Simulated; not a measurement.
## Collinear magnetic orders of KMnAs

Does KMnAs prefer parallel or opposed moments?

Calculated with an electronic-structure code; PBEsol; plane-wave spin-polarised DFT, collinear, default PAW files, self-consistent single point.

Most raw output is cut from this account.

**1. The structure**

The structure is tetragonal, space group P4/nmm (No. 129). The conventional cell has a = 4.372 Å, b = 4.372 Å, c = 7.975 Å, α = 90.00°, β = 90.00°, γ = 90.00°. K has 6 As at 3.40 to 4.13 Å and 4 Mn at 3.53 Å and 4 K at 3.94 Å nearest. Nearest to Mn lie 4 As at 2.58 Å and 4 Mn at 3.09 Å and 4 K at 3.53 Å. As has 4 Mn at 2.58 Å and 6 K at 3.40 to 4.13 Å and 4 As at 4.12 Å nearest. Farther neighbours are not listed.

**2. Order 1, typed as ferro ++**

A self-consistent run from these starting moments shows which magnetic state they lead to.

All moments start parallel, the simplest order.

Input file input.yaml:

```yaml
crystal:
  lattice:
    - [4.371867, 0.0, 0.0]
    - [0.0, 4.371867, 0.0]
    - [0.0, 0.0, 7.974631]
  atoms:
    - { symbol: K, position: [0.5, 0.0, 0.652858] }
    - { symbol: K, position: [0.0, 0.5, 0.347142] }
    - { symbol: Mn, position: [0.5, 0.5, 0.0], spin: 3.5 }
    - { symbol: Mn, position: [0.0, 0.0, 0.0], spin: 3.5 }
    - { symbol: As, position: [0.5, 0.0, 0.170735] }
    - { symbol: As, position: [0.0, 0.5, 0.829265] }
magnetization:
  spin_polarized: true
kpoints:
  mp_grid: { grid: [8, 8, 6] }
hamiltonian:
  xc: pbesol
scf:
  occupations: { method: fermi_dirac, width: 0.05 }
  lower_state_search: "off"
checkpoint:
  write: ground.run
  compress: false
  write_wavefunctions: false
  write_every: 100000
```

Started as:

```console
$ dft run input.yaml --threads 8 --pin off --max-ram 15360MiB --backend cpu --events-out ev --progress --plain --runs-dir out
```

Wall time 9.4 s (8 threads of Arm Neoverse V2, shared host); peak memory 1.1 GiB.

Site moment by atom:

```
atom  site moment (μB)
  K1              0.04
  K2              0.04
 Mn3              3.62
 Mn4              3.62
 As5             -0.05
 As6             -0.05
```

The run ends ferromagnetic, with moments up to 3.62 μB.

**3. Order 2, typed as antiferro +−**

Opposed moments come next; the k mesh has the same density, so that energies compare.

input.yaml, as its differences from that of step 2:

```diff
@@ -9,3 +9,3 @@
     - { symbol: Mn, position: [0.5, 0.5, 0.0], spin: 3.5 }
-    - { symbol: Mn, position: [0.0, 0.0, 0.0], spin: 3.5 }
+    - { symbol: Mn, position: [0.0, 0.0, 0.0], spin: -3.5 }
     - { symbol: As, position: [0.5, 0.0, 0.170735] }
```

It took 15 s on 8 threads; peak memory 1 GiB; 1.9 min of CPU time.

Site moment by atom:

```
atom  site moment (μB)
  K1              0.00
  K2              0.00
 Mn3              3.67
 Mn4             -3.67
 As5              0.00
 As6              0.00
```

The run ends antiferromagnetic, with moments up to 3.67 μB, 139 meV an atom below the first run in free energy.

**4. Run 3 (antiferro q=(0,1/2,0) +−+−)**

Wavevectors q are in fractions of the reciprocal vectors of the first cell as typed.

This order needs a doubled cell of 12 atoms.

input.yaml, the sections that differ from step 3:

```yaml
crystal:
  lattice:
    - [4.371867, 0.0, 0.0]
    - [0.0, 8.743734, 0.0]
    - [0.0, 0.0, 7.974631]
  atoms:
    - { symbol: K, position: [0.5, 0.0, 0.652858] }
    - { symbol: K, position: [0.5, 0.5, 0.652858] }
    - { symbol: K, position: [0.0, 0.25, 0.347142] }
    - { symbol: K, position: [0.0, 0.75, 0.347142] }
    - { symbol: Mn, position: [0.5, 0.25, 0.0], spin: 3.5 }
    - { symbol: Mn, position: [0.5, 0.75, 0.0], spin: -3.5 }
    - { symbol: Mn, position: [0.0, 0.0, 0.0], spin: 3.5 }
    - { symbol: Mn, position: [0.0, 0.5, 0.0], spin: -3.5 }
    - { symbol: As, position: [0.5, 0.0, 0.170735] }
    - { symbol: As, position: [0.5, 0.5, 0.170735] }
    - { symbol: As, position: [0.0, 0.25, 0.829265] }
    - { symbol: As, position: [0.0, 0.75, 0.829265] }
kpoints:
  mp_grid: { grid: [8, 4, 6] }
# magnetization, hamiltonian, scf, checkpoint: as in step 3
```

Run time: 17 s. Hardware: 8 threads; peak memory 3.1 GiB.

Site moment by atom:

```
atom  site moment (μB)
  K1              0.00
  K2              0.00
  K3              0.00
  K4              0.00
 Mn5              3.72
 Mn6             -3.72
 Mn7              3.72
 Mn8             -3.72
 As9              0.00
As10              0.00
As11              0.00
As12              0.00
```

The run ends antiferromagnetic, with moments up to 3.72 μB, 72.3 meV an atom below the first run in free energy.

**5. Start 4: antiferro q=(1/2,1/2,0) +−+−**

The cell is doubled to 12 atoms to hold this order.

This run holds the same structure in another cell (a 4.372 → 8.744 Å, b 8.744 → 6.183 Å, γ 90.0 → 45.0°).

input.yaml, the sections that differ from step 4:

```yaml
crystal:
  lattice:
    - [8.743734, 0.0, 0.0]
    - [4.371867, 4.371867, 0.0]
    - [0.0, 0.0, 7.974631]
  atoms:
    - { symbol: K, position: [0.25, 0.0, 0.652858] }
    - { symbol: K, position: [0.75, 0.0, 0.652858] }
    - { symbol: K, position: [0.75, 0.5, 0.347142] }
    - { symbol: K, position: [0.25, 0.5, 0.347142] }
    - { symbol: Mn, position: [0.0, 0.5, 0.0], spin: 3.5 }
    - { symbol: Mn, position: [0.5, 0.5, 0.0], spin: -3.5 }
    - { symbol: Mn, position: [0.0, 0.0, 0.0], spin: 3.5 }
    - { symbol: Mn, position: [0.5, 0.0, 0.0], spin: -3.5 }
    - { symbol: As, position: [0.25, 0.0, 0.170735] }
    - { symbol: As, position: [0.75, 0.0, 0.170735] }
    - { symbol: As, position: [0.75, 0.5, 0.829265] }
    - { symbol: As, position: [0.25, 0.5, 0.829265] }
kpoints:
  mp_grid: { grid: [4, 8, 6] }
# magnetization, hamiltonian, scf, checkpoint: as in step 4
```

Wall time 13 s (8 threads); peak memory 2.9 GiB.

The run ends antiferromagnetic, with moments up to 3.69 μB, 94.7 meV an atom below the first run in free energy.

**6. Energies of the orders**

Lowest of the starts tried; no proof of the ground state. Ranking, by row:

```
                 typed order        final state  order kept  energy over the lowest (meV an atom)  energy (meV a magnetic atom)  largest moment (μB)  net moment (μB a cell)  atoms
                antiferro +-  antiferromagnetic         yes                                     0                             0                 3.67                       0      6
antiferro q=(1/2,1/2,0) +-+-  antiferromagnetic         yes                                 44.28                         132.8                3.688                       0     12
  antiferro q=(0,1/2,0) +-+-  antiferromagnetic         yes                                 66.64                         199.9                3.722                       0     12
                    ferro ++      ferromagnetic         yes                                   139                         416.9                3.623                   8.115      6
```

**7. Check by the couplings**

Couplings from a run on the lowest state (constrained moments), the nearest shells, then any above a tenth of the largest J:

```
 pair  distance (Å)  mean J (meV)  range within the shell (meV)
Mn–Mn          3.09         -59.7                             0
Mn–Mn          4.37         -20.1                             0
Mn–Mn          6.18         0.247                             0
Mn–Mn          6.91       -0.0953                             0
Mn–Mn          7.97        0.0473                             0
Mn–Mn          8.55       -0.0433                             0
Mn–Mn          8.74       -0.0859                             0
Mn–Mn          9.09       -0.0418                             0
```

With E = −Σ J e·e over ordered pairs, summed pair by pair out to 11.15 Å, the orders cost (meV a magnetic atom):

```
                 typed order  self-consistent  from the couplings
                antiferro +-              0.0                 0.0
antiferro q=(1/2,1/2,0) +-+-            132.8                77.7
  antiferro q=(0,1/2,0) +-+-            199.9               159.4
                    ferro ++            416.9               482.8
```

**8. What came out**

| Item | Value |
| --- | --- |
| lowest state found | antiferromagnetic (typed antiferro +−) |
| largest site moment in that state | 3.67 μB |
| net moment a cell in that state | 0 μB |
| next state | antiferromagnetic, 133 meV a magnetic atom higher |

Of the runs that finished, the antiferromagnetic state from the start «antiferro +−» lies lowest, with moments up to 3.67 μB, 133 meV a magnetic atom below the next, another antiferromagnetic state. The moments on Mn change by no more than 3 % between the orders, so they keep their size. The couplings rank the orders as the self-consistent runs do; the largest miss is 66.0 meV, on an order at 417 meV.

To bear in mind: Only free energies at a smearing of 0.05 eV are compared; with states at the Fermi level the differences shift at zero width. Only 4 distinct end states were reached, which is no proof of the ground state: further patterns and wavevectors are not in the ranking. The cell is a computed entry of a database, at its computed volume; whether it is the phase that this substance takes at low temperature was not checked, so the results belong to this structure alone. The program's own search for lower states was off in the run that this rests on.

[Logs and program files are shortened in this print: banners, set-up blocks, solver, clock and traceback lines can be left out without a mark of their own.]

[Logs are printed without paths, hosts, clocks, repeated set-up lines and the standing remarks that a program may print on its own settings, such as how far it seeks lower states.]

[Hosts, paths, dates, database ids (printed as entryN), source tags and the programs' standing remarks are cut or masked in the printed files.]

[Where a cell is said to come from a database of computed structures, the database is the Materials Project.]
